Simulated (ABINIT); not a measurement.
Two runs on Rb2Te (Fm-3m).

```
Rb Te
1.0
     0.00000    4.28110    4.28110
     4.28110    0.00000    4.28110
     4.28110    4.28110    0.00000
Rb Te
2 1
Direct
  0.25000 0.25000 0.25000
  0.75000 0.75000 0.75000
  0.00000 0.00000 0.00000
```

The cell and positions are those that the Materials Project relaxed with its own functionals (PBE, PBE+U or r2SCAN), kept fixed. Spin-orbit coupling is left out unless a run names it.

The first (ABINIT, G0W0 on LDA, norm-conserving files, 2×2×2 mesh, 166 bands, screening to 106.1 eV, Godby-Needs plasmon pole) moved the gap on the mesh from 1.65 eV to 2.91 eV.

Q: What gap does the second give (ABINIT, evGW on LDA, norm-conserving files, 2×2×2 mesh, 166 bands, screening to 106.1 eV, Godby-Needs plasmon pole, carried to self-consistency)?

3.49 eV, that is +0.57 eV from the first. Updating W too weakens the screening and widens the gap further.

The 2×2×2 mesh is coarse for this cell, which bears on the long-range parts of exchange and screening.

In the updated screening the q = 0 part is built from Kohn-Sham bands under a rigid shift, the other q from the quasiparticle levels.

Wall times in the study that this comes from, which may hold more runs than are used here (ABINIT, LDA, Rb2Te, 3 atoms, cutoff 39 Ha), all on 8 MPI ranks of Arm Neoverse N1, shared host:

| run | k-mesh | bands | screening cutoff | frequencies | runs | wall time |
| --- | --- | --- | --- | --- | --- | --- |
| SCF | 4×4×4 | – | – | – | 1 | 40 s |
| states at fixed density | 2×2×2 | 182 | – | – | 1 | 3 min |
| screening | 2×2×2 | 166 | 3.9 Ha | plasmon pole | 1 | 38 s |
| G0W0 self-energy | 2×2×2 | 166 | 3.9 Ha | plasmon pole | 1 | 21 s |
| screening, one cycle | 2×2×2 | 166 | 3.9 Ha | plasmon pole | 6 | 17 to 20 s each |
| evGW self-energy, one cycle | 2×2×2 | 166 | 3.9 Ha | plasmon pole | 3 | 66 to 67 s each |

Each time is that of one step. Some steps read the files of earlier runs, which need not all be listed here.

[Paths, hosts, dates, memory and timing lines, banners, echoed tables and standing remarks are left out of the program output.]

[Logs are printed without paths, hosts, clocks, repeated set-up lines and the standing remarks that a program may print on its own settings, such as how far it seeks lower states.]

[Runs of the session that timed out or met a known fault of the program may be left out.]

[Hosts, paths, dates, database ids (printed as entryN), source tags and the programs' standing remarks are cut or masked in the printed files.]

[G0W0 gaps are taken among the corrected bands and points alone; a level outside them can change the order at an edge.]

[Where the unnamed code stands beside ABINIT at settings called matched, ABINIT's density can come from a denser mesh and the files from another edition; pairs whose starting gaps differed by over 0.03 eV were left out, so agreement reads better than it is.]
